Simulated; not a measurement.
**Ba_Zn (−1) in a 72-atom cell of ZnO (P6_3mc)**

One charge state (−1) of a substitutional impurity in ZnO (P6_3mc), run in a cell of 72 host atoms with 1 Zn taken out and 1 Ba put in.

Program: an electronic-structure code. Level of theory: plane-wave PAW DFT, r2SCAN; relaxation and single points of a defect supercell at fixed charge in a uniform background. Results are calculated unless marked as measured.

## 1. Starting point

The cell holds 72 atoms: 35 Zn, 36 O and 1 Ba. Cell: a = 9.705 Å, b = 9.705 Å, c = 10.424 Å, α = 90.0°, β = 90.0°, γ = 120.0°. It derives from ZnO (space group P6_3mc). Nearest the centre at fractional (0.444, 0.556, 0.500): Ba38 at 0.00 Å, O11 at 1.97 Å, O43 at 1.97 Å, O35 at 1.97 Å, O40 at 1.98 Å, Zn9 at 3.21 Å, Zn41 at 3.21 Å, Zn13 at 3.21 Å. The cell carries charge −1.

Coordinates:

```xyz
72
Lattice="9.7047 0.0000 0.0000 -4.8523 8.4045 0.0000 0.0000 0.0000 10.4244" Properties=species:S:1:pos:R:3 pbc="T T T"
Zn    1.6174    0.9338    2.6083
Zn    0.0000    1.8677    0.0022
O     1.6174    0.9338    4.5862
O     0.0000    1.8677    1.9801
Zn    1.6174    0.9338    7.8205
Zn    0.0000    1.8677    5.2144
O     1.6174    0.9338    9.7984
O     0.0000    1.8677    7.1923
Zn    0.0000    3.7353    2.6083
Zn   -1.6174    4.6692    0.0022
O     0.0000    3.7353    4.5862
O    -1.6174    4.6692    1.9801
Zn    0.0000    3.7353    7.8205
Zn   -1.6174    4.6692    5.2144
O     0.0000    3.7353    9.7984
O    -1.6174    4.6692    7.1923
Zn   -1.6174    6.5368    2.6083
Zn   -3.2349    7.4707    0.0022
O    -1.6174    6.5368    4.5862
O    -3.2349    7.4707    1.9801
Zn   -1.6174    6.5368    7.8205
Zn   -3.2349    7.4707    5.2144
O    -1.6174    6.5368    9.7984
O    -3.2349    7.4707    7.1923
Zn    4.8523    0.9338    2.6083
Zn    3.2349    1.8677    0.0022
O     4.8523    0.9338    4.5862
O     3.2349    1.8677    1.9801
Zn    4.8523    0.9338    7.8205
Zn    3.2349    1.8677    5.2144
O     4.8523    0.9338    9.7984
O     3.2349    1.8677    7.1923
Zn    3.2349    3.7353    2.6083
Zn    1.6174    4.6692    0.0022
O     3.2349    3.7353    4.5862
O     1.6174    4.6692    1.9801
Zn    3.2349    3.7353    7.8205
Ba    1.6174    4.6692    5.2144
O     3.2349    3.7353    9.7984
O     1.6174    4.6692    7.1923
Zn    1.6174    6.5368    2.6083
Zn    0.0000    7.4707    0.0022
O     1.6174    6.5368    4.5862
O     0.0000    7.4707    1.9801
Zn    1.6174    6.5368    7.8205
Zn    0.0000    7.4707    5.2144
O     1.6174    6.5368    9.7984
O     0.0000    7.4707    7.1923
Zn    8.0872    0.9338    2.6083
Zn    6.4698    1.8677    0.0022
O     8.0872    0.9338    4.5862
O     6.4698    1.8677    1.9801
Zn    8.0872    0.9338    7.8205
Zn    6.4698    1.8677    5.2144
O     8.0872    0.9338    9.7984
O     6.4698    1.8677    7.1923
Zn    6.4698    3.7353    2.6083
Zn    4.8523    4.6692    0.0022
O     6.4698    3.7353    4.5862
O     4.8523    4.6692    1.9801
Zn    6.4698    3.7353    7.8205
Zn    4.8523    4.6692    5.2144
O     6.4698    3.7353    9.7984
O     4.8523    4.6692    7.1923
Zn    4.8523    6.5368    2.6083
Zn    3.2349    7.4707    0.0022
O     4.8523    6.5368    4.5862
O     3.2349    7.4707    1.9801
Zn    4.8523    6.5368    7.8205
Zn    3.2349    7.4707    5.2144
O     4.8523    6.5368    9.7984
O     3.2349    7.4707    7.1923
```

The host's dielectric constants go in as inputs: (5.30, 5.30, 5.34) for the electrons alone, (10.07, 10.07, 10.93) with the ions, from a response run on this crystal (DFPT, PBEsol) at that run's own cell.

The cell's shortest repeat is 9.7 Å.

The total moment is held at 1 μB.

## 2. Geometry, r2SCAN

Random displacements of about 0.05 Å break the site symmetry at the start, so that the relaxation can reach a distorted minimum if there is one. Forces are taken at one point at (¼, ¼, ¼). The cell holds 1 electron more than the neutral one, with a uniform background that keeps it neutral on the whole. The electron count is odd, so at least one spin is unpaired; this run locks the moment at 1 μB.

qm1_M1.relax/input.yaml reads:

```yaml
crystal:
  lattice:
    - [3.23489549, 0.0, 0.0]
    - [-1.61744775, 2.80150168, 0.0]
    - [0.0, 0.0, 5.2122085]
  atoms:
    - { symbol: Zn, position: [0.66666667, 0.33333333, 0.50041752] }
    - { symbol: Zn, position: [0.33333333, 0.66666667, 0.00041752] }
    - { symbol: O, position: [0.66666667, 0.33333333, 0.87989248] }
    - { symbol: O, position: [0.33333333, 0.66666667, 0.37989248] }
  supercell: [3, 3, 2]
  defects: [{ substitution: { at: 37, symbol: Ba } }]
total_charge: -1
basis:
  ecutwfc: 500
  xc_grid: 2
hamiltonian:
  xc: r2scan
  pseudopotentials: { kind: paw, paw: { folder: soft_1 } }
kpoints:
  mp_grid: { grid: [1, 1, 1], shift: [0.25, 0.25, 0.25] }
magnetization:
  spin_polarized: true
  initial_magnetization: 1
  spin_locking: { lock_magnetization: hard }
scf:
  occupations: { method: fixed }
  max_iter: 100
output:
  forces: true
  charged_corrections: { epsilon: [5.3, 5.3, 5.34], static_epsilon: [10.07, 10.07, 10.93] }
relax:
  f_tol: 0.02
  max_steps: 80
  random_displacement: { amplitude: 0.05, seed: 451 }
checkpoint:
  write: "../qm1_M1.relax.run"
  compress: false
  write_wavefunctions: true
  write_every: 100000
```

Command:

```bash
$ dft run input.yaml --threads 4 --pin off --max-ram 15073MiB --backend cpu --events-out ev --progress --plain --runs-dir out
```

Numbers of over 12 decimals in the logs are rounded to 6 here.

The log of the run:

```text
[... repeated set-up lines and file paths are left out, and long positions are rounded to six places ...]
Warning: This run holds its total moment fixed (magnetization.spin_locking.lock_magnetization: hard) and mixes its density by anderson or broyden (scf.mixing.algorithm, typed or taken by auto). [...]
Engine: dft, aarch64-unknown-linux-gnu
Pseudopotentials: kind: paw
Pseudopotential: Zn, paw, valence charge 12, recommended cutoff 500 eV (meta_gga), soft_1/Zn.paw
Pseudopotential: O, paw, valence charge 6, recommended cutoff 500 eV (meta_gga), soft_1/O.paw
Pseudopotential: Ba, paw, valence charge 10, recommended cutoff 500 eV (meta_gga), soft_1/Ba.paw
Functional definition: r2SCAN
  parameter k0 = 0.174
  parameter k1 = 0.065
  parameter a1 = 4.9479
  exchange = r2scan_x(k0 = k0, k1 = k1, a1 = a1)
  correlation = r2scan_c
Crystal: 72 atoms, lattice volume = 850.248 Å³
Basis set: ecut = 500 eV, 21561 PW (Γ), exchange–correlation on 144×144×160 points (8 copies of the dense FFT grid, shifted against one another)
Bands: 396, of which v1, the nominal top of the filled ones, is band 324 counted from 1 (323 counted from 0)
Symmetry: 1 space group operations
k-points: 1
Non-local potential: Zn, projectors of the file, l = 0: 2, l = 1: 2, l = 2: 3, l = 3: 1
Non-local potential: O, projectors of the file, l = 0: 2, l = 1: 2, l = 2: 1
Non-local potential: Ba, projectors of the file, l = 0: 3, l = 1: 2, l = 2: 2, l = 3: 2
PAW form: soft (Blöchl's): semilocal exchange-correlation on the pseudo side does not see the compensation charge
PAW frozen core: Zn, regenerated for the run's functional (the file was generated under x = pbe(κ = 0.804, μ = 0.219515), c = pbe(β = 0.066725))
PAW frozen core: O, regenerated for the run's functional (the file was generated under x = pbe(κ = 0.804, μ = 0.219515), c = pbe(β = 0.066725))
PAW frozen core: Ba, regenerated for the run's functional (the file was generated under x = pbe(κ = 0.804, μ = 0.219515), c = pbe(β = 0.066725))
PAW one-centre angular grid: Zn, 590 points (default); XC on 160 Gauss nodes
PAW one-centre angular grid: O, 302 points (default); XC on 160 Gauss nodes
PAW one-centre angular grid: Ba, 302 points (default); XC on 160 Gauss nodes
Initial density: superposition of atomic densities (chi_scale 0.1, normalization cell, long waves kept (reshape's long-wave potential 0.19 eV rms))
Starting moments: Σ|m| = 1 μB on 72 of 72 sites
Initial wavefunctions: pseudopotential atomic-orbital guess
Functional: x = r2scan, c = r2scan; τ floored in thin density (d = 2e-4 eV/Å³)
SCF iter   1: F=—  HF=-142860.329226 eV  |F-HF|=—  |Δ(HF+E_count)|=         —  Δρ=5.91e-2 (↑5.67e-2 ↓5.91e-2)  dr2=7.85e1  dr2_τ=5.39e-1  dr2_m=1.73e-2  M=1.000 μB ∫|m|=1.001 μB  β_m=1.20  ethr=3.10e-3  ⟨swp⟩=5.0  Hψ=3526  notcnv=0  defer=140
preconditioner: auto → Resta (q_TF=auto, 2.607 Å⁻¹)  ε∞=5.9  [insulator: Δε(μ)=0.752 eV  Ē_g=14.579 eV  n_scr=242 (ndim 8)  ℏωp=32.3 eV  f_vac=0.000  ε∞_Penn≈5.9]
spin=Collinear: Resta preconditioning applied to the charge; magnetization (m = ρ↑ − ρ↓) channel mixes plain (no charge-response kernel on spin).
SCF iter   2: F=—  HF=-142845.744920 eV  |F-HF|=—  |Δ(HF+E_count)|=    1.46e1  Δρ=3.12e-2 (↑3.12e-2 ↓3.10e-2)  dr2=2.98e1  dr2_τ=8.95e-2  dr2_m=1.00e-3  M=1.000 μB ∫|m|=1.037 μB  β_m=1.20  ethr=3.10e-3  ⟨swp⟩=2.5  Hψ=1441  notcnv=0  defer=140  κ⁻¹=1.0e0(r=1)
SCF iter   3: F=—  HF=-142841.586498 eV  |F-HF|=—  |Δ(HF+E_count)|=    4.16e0  Δρ=9.30e-3 (↑9.30e-3 ↓9.30e-3)  dr2=5.00e0  dr2_τ=1.65e-2  dr2_m=1.54e-3  M=1.000 μB ∫|m|=1.050 μB  β_m=1.20  ethr=3.10e-3  ⟨swp⟩=2.0  Hψ=1447  notcnv=0  defer=137  κ⁻¹=2.6e-2(r=2)
SCF iter   4: F=—  HF=-142840.485986 eV  |F-HF|=—  |Δ(HF+E_count)|=    1.10e0  Δρ=4.59e-3 (↑4.31e-3 ↓4.59e-3)  dr2=6.76e-1  dr2_τ=6.80e-3  dr2_m=2.35e-3  M=1.000 μB ∫|m|=1.051 μB  β_m=1.20  ethr=7.72e-4  ⟨swp⟩=2.5  Hψ=1314  notcnv=0  defer=141  κ⁻¹=1.0e-2(r=3)
SCF iter   5: F=—  HF=-142840.645484 eV  |F-HF|=—  |Δ(HF+E_count)|=   1.59e-1  Δρ=3.82e-3 (↑3.82e-3 ↓3.63e-3)  dr2=2.57e-1  dr2_τ=1.83e-3  dr2_m=2.37e-4  M=1.000 μB ∫|m|=1.053 μB  β_m=1.20  ethr=1.05e-4  ⟨swp⟩=2.0  Hψ=1437  notcnv=0  defer=141  κ⁻¹=1.5e-3(r=4)
SCF iter   6: F=—  HF=-142840.699316 eV  |F-HF|=—  |Δ(HF+E_count)|=   5.38e-2  Δρ=1.75e-3 (↑1.46e-3 ↓1.75e-3)  dr2=6.67e-2  dr2_τ=4.04e-4  dr2_m=4.43e-4  M=1.000 μB ∫|m|=1.052 μB  β_m=1.20  ethr=3.98e-5  ⟨swp⟩=2.0  Hψ=1309  notcnv=0  defer=141  κ⁻¹=4.3e-4(r=5)
SCF iter   7: F=—  HF=-142840.683346 eV  |F-HF|=—  |Δ(HF+E_count)|=   1.60e-2  Δρ=7.36e-4 (↑7.36e-4 ↓6.21e-4)  dr2=1.08e-2  dr2_τ=1.21e-4  dr2_m=2.60e-4  M=1.000 μB ∫|m|=1.052 μB  β_m=1.20  ethr=1.03e-5  ⟨swp⟩=2.5  Hψ=1310  notcnv=0  defer=141  κ⁻¹=3.0e-4(r=6)
SCF iter   8: F=—  HF=-142840.679725 eV  |F-HF|=—  |Δ(HF+E_count)|=   3.62e-3  Δρ=4.21e-4 (↑4.21e-4 ↓4.03e-4)  dr2=2.26e-3  dr2_τ=2.70e-5  dr2_m=5.05e-6  M=1.000 μB ∫|m|=1.052 μB  β_m=1.20  ethr=1.67e-6  ⟨swp⟩=2.0  Hψ=1309  notcnv=0  defer=141  κ⁻¹=1.6e-5(r=7)
SCF iter   9: F=—  HF=-142840.687166 eV  |F-HF|=—  |Δ(HF+E_count)|=   7.44e-3  Δρ=3.11e-4 (↑2.99e-4 ↓3.11e-4)  dr2=1.27e-3  dr2_τ=9.46e-6  dr2_m=3.41e-6  M=1.000 μB ∫|m|=1.052 μB  β_m=1.20  ethr=3.49e-7  ⟨swp⟩=2.0  Hψ=1376  notcnv=0  defer=141  κ⁻¹=7.3e-6(r=8)
SCF iter  10: F=—  HF=-142840.689338 eV  |F-HF|=—  |Δ(HF+E_count)|=   2.17e-3  Δρ=1.20e-4 (↑1.17e-4 ↓1.20e-4)  dr2=3.76e-4  dr2_τ=1.29e-6  dr2_m=2.31e-7  M=1.000 μB ∫|m|=1.052 μB  β_m=1.20  ethr=1.96e-7  ⟨swp⟩=2.0  Hψ=1372  notcnv=0  defer=141  κ⁻¹=1.5e-6(r=8)
SCF iter  11: F=—  HF=-142840.689019 eV  |F-HF|=—  |Δ(HF+E_count)|=   3.19e-4  Δρ=5.29e-5 (↑5.29e-5 ↓4.95e-5)  dr2=8.30e-5  dr2_τ=4.97e-7  dr2_m=8.53e-7  M=1.000 μB ∫|m|=1.052 μB  β_m=1.20  ethr=5.81e-8  ⟨swp⟩=2.0  Hψ=1305  notcnv=0  defer=141  κ⁻¹=6.5e-6(r=8)
SCF iter  12: F=—  HF=-142840.689027 eV  |F-HF|=—  |Δ(HF+E_count)|=   8.02e-6  Δρ=4.47e-5 (↑4.47e-5 ↓4.15e-5)  dr2=2.38e-5  dr2_τ=1.21e-7  dr2_m=1.71e-7  M=1.000 μB ∫|m|=1.052 μB  β_m=1.20  ethr=1.28e-8  ⟨swp⟩=2.0  Hψ=1305  notcnv=0  defer=141  κ⁻¹=1.2e-5(r=8)
SCF iter  13: F=-142840.689039 eV  HF=-142840.689035 eV  |F-HF|=4.62e-6  |Δ(HF+E_count)|=   8.20e-6  Δρ=1.60e-5 (↑1.48e-5 ↓1.60e-5)  dr2=4.25e-6  dr2_τ=4.68e-8  dr2_m=4.21e-8  M=1.000 μB ∫|m|=1.052 μB  ethr=1.55e-9  ⟨swp⟩=3.0  Hψ=2058  notcnv=0
SCF 1 converged in 13 iterations: F = -142840.689039 eV  dr2 = 4.25e-6
  greatest PAW one-centre occupation: 0.987 electrons in one spin orbital (limit 2), on the Zn atom at site 65 (counted from 0), in its partial waves of l = 2
[...]
relax step   6: F+E_penalty+E_count = -142847.79787622 eV  Δ(F+E_penalty+E_count) = -4.278e-3 eV  max|allowed force component| = 1.492e-2 eV/Å  Δτ_max = 0.0272 Å  (5 SCF iters, dr2 threshold 3.04e-5 eV, accepted)
iter 1 solved again at ethr=3.90e-9 eV; its pass at ethr=3.10e-3 eV (dr2=2.52e-5 eV) is discarded
SCF iter   1: F=—  HF=-142847.797880 eV  |F-HF|=—  |Δ(HF+E_count)|=         —  Δρ=2.93e-5 (↑2.93e-5 ↓2.80e-5)  dr2=2.52e-5  dr2_τ=1.81e-7  dr2_m=4.70e-8  M=1.000 μB ∫|m|=1.049 μB  β_m=1.20  ethr=3.90e-9  ⟨swp⟩=1.0  Hψ=2002  notcnv=0  defer=140
SCF iter   2: F=—  HF=-142847.797880 eV  |F-HF|=—  |Δ(HF+E_count)|=   7.18e-8  Δρ=2.18e-5 (↑2.16e-5 ↓2.18e-5)  dr2=1.65e-5  dr2_τ=1.09e-7  dr2_m=2.03e-9  M=1.000 μB ∫|m|=1.049 μB  β_m=1.20  ethr=3.90e-9  ⟨swp⟩=1.0  Hψ=658  notcnv=0  defer=140  κ⁻¹=1.0e0(r=1)
SCF iter   3: F=—  HF=-142847.797881 eV  |F-HF|=—  |Δ(HF+E_count)|=   6.58e-7  Δρ=6.49e-6 (↑6.05e-6 ↓6.49e-6)  dr2=1.48e-6  dr2_τ=7.71e-9  dr2_m=3.80e-8  M=1.000 μB ∫|m|=1.049 μB  β_m=1.20  ethr=2.55e-9  ⟨swp⟩=2.0  Hψ=1305  notcnv=0  defer=140  κ⁻¹=8.7e-3(r=2)
SCF iter   4: F=—  HF=-142847.797881 eV  |F-HF|=—  |Δ(HF+E_count)|=   6.93e-9  Δρ=5.16e-6 (↑5.16e-6 ↓4.85e-6)  dr2=7.46e-7  dr2_τ=4.62e-9  dr2_m=4.44e-9  M=1.000 μB ∫|m|=1.049 μB  β_m=1.20  ethr=2.29e-10  ⟨swp⟩=2.0  Hψ=1022  notcnv=0  defer=140  κ⁻¹=6.6e-3(r=3)
SCF iter   5: F=-142847.797881 eV  HF=-142847.797881 eV  |F-HF|=3.97e-8  |Δ(HF+E_count)|=   4.58e-8  Δρ=1.54e-6 (↑1.53e-6 ↓1.54e-6)  dr2=7.08e-8  dr2_τ=5.86e-10  dr2_m=5.86e-10  M=1.000 μB ∫|m|=1.049 μB  ethr=1.55e-11  ⟨swp⟩=2.0  Hψ=2678  notcnv=0
SCF 7 converged in 5 iterations: F = -142847.797881 eV  dr2 = 7.08e-8
relax step   7: F+E_penalty+E_count = -142847.79788064 eV  Δ(F+E_penalty+E_count) = -4.421e-6 eV  max|allowed force component| = 1.048e-2 eV/Å  Δτ_max = 0.0000 Å  (5 SCF iters, accepted)
NSCF: frozen V_eff on 1 k-points
the band table was solved once a step of the walk had ended and its energy, with any forces and stress, was formed, with the checks that follow a solve (3135 applications of the Hamiltonian). They found nothing against the state; [...]
iter 1 solved again at ethr=1.10e-11 eV; its pass at ethr=3.10e-3 eV (dr2=7.12e-8 eV) is discarded
SCF iter   1: F=—  HF=-142847.797881 eV  |F-HF|=—  |Δ(HF+E_count)|=         —  Δρ=1.54e-6 (↑1.53e-6 ↓1.54e-6)  dr2=7.07e-8  dr2_τ=5.86e-10  dr2_m=5.86e-10  M=1.000 μB ∫|m|=1.049 μB  β_m=1.20  ethr=1.10e-11  ⟨swp⟩=1.0  Hψ=2202  notcnv=0
SCF iter   2: F=-142847.797881 eV  HF=-142847.797881 eV  |F-HF|=1.39e-8  |Δ(HF+E_count)|=   1.28e-8  Δρ=1.01e-6 (↑1.01e-6 ↓1.01e-6)  dr2=3.82e-8  dr2_τ=1.57e-10  dr2_m=4.34e-11  M=1.000 μB ∫|m|=1.049 μB  ethr=1.09e-11  ⟨swp⟩=3.0  Hψ=1733  notcnv=0
SCF 8 converged in 2 iterations: F = -142847.797881 eV  dr2 = 3.82e-8
NSCF: frozen V_eff on 1 k-points
the band table was solved once a step of the walk had ended and its energy, with any forces and stress, was formed, with the checks that follow a solve (2259 applications of the Hamiltonian). They found nothing against the state; [...]
SCF converged after 2 iterations
Stability not checked: this state was not tested for a lower state beside it, because the mixer in use, unlike msr1, does not test its closes by its own steps (another_mixer; see scf.mixing.algorithm and scf.lower_state_search)
Magnetization: 1.0000 μB (324.0000 up, 323.0000 down)
Absolute magnetization: 1.0632 μB (∫|ρ↑−ρ↓|, with the PAW one-centre terms)
Spin contamination: 0.0002 ħ² per cell (⟨S²⟩ above its minimum at these occupations)
Per-site moments (μB) at R_I (Å): [(0.00187437, 0.806723), (0.00175472, 0.805715), (0.011099, 0.812329), [... 69 left out ...]
Free energy (F): -142847.797881 eV
Harris-Foulkes:  -142847.797881 eV  (|F-HF|=1.39e-8)
Internal energy: -142847.797881 eV  (E = F + TS)
E sigma→0 (E₀):  -142847.797881 eV
Fermi energy:    9.876103 (↑ 9.876103, ↓ 7.089910) eV
--- Per-component energies (eV) ---
  E_band       = 993.914030
  E_kinetic    = 11397.113252
  E_local      = -78920.156713  (includes V_loc(G=0)·N_el)
  E_nonlocal   = 31079.637727
  E_hartree    = 29891.844667
  E_xc         = -5179.717493
  E_vxc        = -5603.498250  (∫ρ·V_xc dr)
  E_paw        = -78315.123502  (= ΣΔE_a)
  E_vpaw       = -17071.787588  (= ΣTr[D̂ρ^β])
  E_aug_tail   = 0.011503  (compensation charges beyond the density's cutoff)
  E_vtau       = 328.901550  (kinetic-family band-sum trace: ∫τ·v_τ [+ j·A + Jᵃ·Aᵃ] dr)
  E_ewald      = -52793.936270
  E_core_change = -7.471052  (= ΣΔE_core)
  E_smearing   = -0.000000  (= −TS)
  E_closure    = 0.000000  (closes the sum)
  E_deformation_potential = -14.678240  (in the stress; not in F)
  Σ components = -142847.797881   (vs F -142847.797881, Δ=0.00e0)
--- Forces (eV/Å), atoms counted from 1 ---
  atom   1  Zn    -0.00011506    -0.00067476    -0.00263015
  atom   2  Zn    -0.00000732     0.00231712    -0.00566026
  [... 6 atoms left out ...]
  atom   9  Zn     0.00180007     0.00099733     0.00226333
  [... 1 atom left out ...]
  atom  11  O      0.00087076     0.00008985     0.00102922
  [... 1 atom left out ...]
  atom  13  Zn     0.00566165     0.00246145     0.00377083
  [... 19 atoms left out ...]
  atom  33  Zn    -0.00179638     0.00081480     0.00184082
  [... 1 atom left out ...]
  atom  35  O     -0.00263627     0.00161081     0.00226962
  [... 2 atoms left out ...]
  atom  38  Ba     0.00413923    -0.00565952    -0.00748319
  [... 1 atom left out ...]
  atom  40  O      0.00047411    -0.00117986     0.00404774
  atom  41  Zn    -0.00033211    -0.00283121     0.00218112
  [... 1 atom left out ...]
  atom  43  O      0.00011913     0.00091886    -0.00021264
  [... 1 atom left out ...]
  atom  45  Zn     0.00079268    -0.00536728     0.00407429
  [... 27 atoms left out ...]
  max |Σ_I F_I| component: 8.08e-4 eV/Å
--- Charged-cell corrections in eV (Makov–Payne, q = -1.000 e, ε = [10.070, 10.070, 10.930]) ---
  F (periodic)     = -142847.797881  (uncorrected; the corrections below are reported, never added to it)
  E_corr1          = +0.209311  (monopole, q²α_M/2ε̄L, of the cell on which ε is isotropic)
  F Makov-Payne    = -142847.588569  (F + E_corr1; no measured alignment; for a localised charge, not one spread in a band: unchecked)
  no potential alignment in this run, which stands beside a crystal: run the host's input off dft write-host-input, and read the two finished runs by dft place-levels (neither reads a slab, a wire or a sheet, whose cell leaves a vacuum)
--- Band table (eV) ---
  k-point 0 ↑: bands = ["-18.4839", "-11.8364", "-11.7288", "-11.6926", [... 388 left out ...] "17.7651", "17.8650", "17.9630", "17.9967"]
  k-point 0 ↓: bands = ["-18.4799", "-11.8129", "-11.7051", "-11.6700", [... 388 left out ...] "17.7956", "17.8917", "17.9937", "18.0279"]
--- Relaxed structure (7 steps of the walk, 7 accepted, 0 SCFs on fresh bases) ---
  F+E_penalty+E_count = -142847.79788064 eV   max|allowed force component| = 1.048e-2 eV/Å
  atoms:
    - { symbol: Zn, position: [0.221456, 0.110202, 0.251302] }
    - { symbol: Zn, position: [0.107109, 0.215272, 0.000594] }
    [... 6 atoms left out ...]
    - { symbol: Zn, position: [0.215368, 0.441200, 0.238236] }
    [... 1 atom left out ...]
    - { symbol: O, position: [0.180112, 0.423841, 0.422560] }
    [... 1 atom left out ...]
    - { symbol: Zn, position: [0.212547, 0.439978, 0.767444] }
    [... 19 atoms left out ...]
    - { symbol: Zn, position: [0.558615, 0.440853, 0.238330] }
    [... 1 atom left out ...]
    - { symbol: O, position: [0.576622, 0.423256, 0.422802] }
    [... 2 atoms left out ...]
    - { symbol: Ba, position: [0.444503, 0.555038, 0.512432] }
    [... 1 atom left out ...]
    - { symbol: O, position: [0.443887, 0.555530, 0.749220] }
    - { symbol: Zn, position: [0.558252, 0.783908, 0.238164] }
    [... 1 atom left out ...]
    - { symbol: O, position: [0.575914, 0.819498, 0.422489] }
    [... 1 atom left out ...]
    - { symbol: Zn, position: [0.559539, 0.786885, 0.767494] }
    [... 27 atoms left out ...]
```

Wall time 7.1 min (4 threads of Arm Neoverse V2, shared host); peak memory 4.9 GiB.

Step by step:

```csv
step,energy less that of the first step (eV),largest force component (eV/Å)
1,0.0000,8.6198
2,-4.9968,3.2941
3,-6.8999,0.4343
4,-7.0939,0.4046
5,-7.1046,0.2657
6,-7.1088,0.0149
7,-7.1088,0.0105
```

The atoms that moved most (Å, from the sites as typed, ahead of the random displacement, the mean shift of all atoms taken out):

```csv
atom,dx,dy,dz,length
O40,-0.002,0.000,0.617,0.617
O35,0.311,-0.178,-0.180,0.401
O43,-0.001,0.351,-0.183,0.396
O11,-0.305,-0.173,-0.182,0.395
Zn45,-0.002,0.077,0.179,0.195
Zn13,-0.068,-0.037,0.178,0.195
Zn37,0.066,-0.038,0.177,0.193
O15,-0.049,-0.028,0.156,0.165
```

The largest force component ends at 0.0105 eV/Å, within the tolerance of 0.02 eV/Å. The energy fell by 7.11 eV, counted from the randomly displaced start.

Neighbours of Ba38 at the end:

```csv
atom,distance (Å)
O35,2.407
O11,2.412
O43,2.412
O40,2.468
Zn37,3.288
Zn30,3.293
Zn62,3.295
Zn45,3.296
Zn13,3.297
Zn6,3.297
Zn70,3.298
Zn46,3.301
Zn14,3.302
O36,3.321
```

(Continued in part 2 of 2.)

[Logs are printed without paths, hosts, clocks, repeated set-up lines and the standing remarks that a program may print on its own settings, such as how far it seeks lower states.]

[Hosts, paths, dates, database ids (printed as entryN), source tags and the programs' standing remarks are cut or masked in the printed files.]

[A defect's name tells the site on which it was built; relaxed atoms can leave that site.]

[For some hosts the program warned that the k-mesh of the response run may be too coarse for force constants and the static dielectric constant; such warnings are not shown here.]
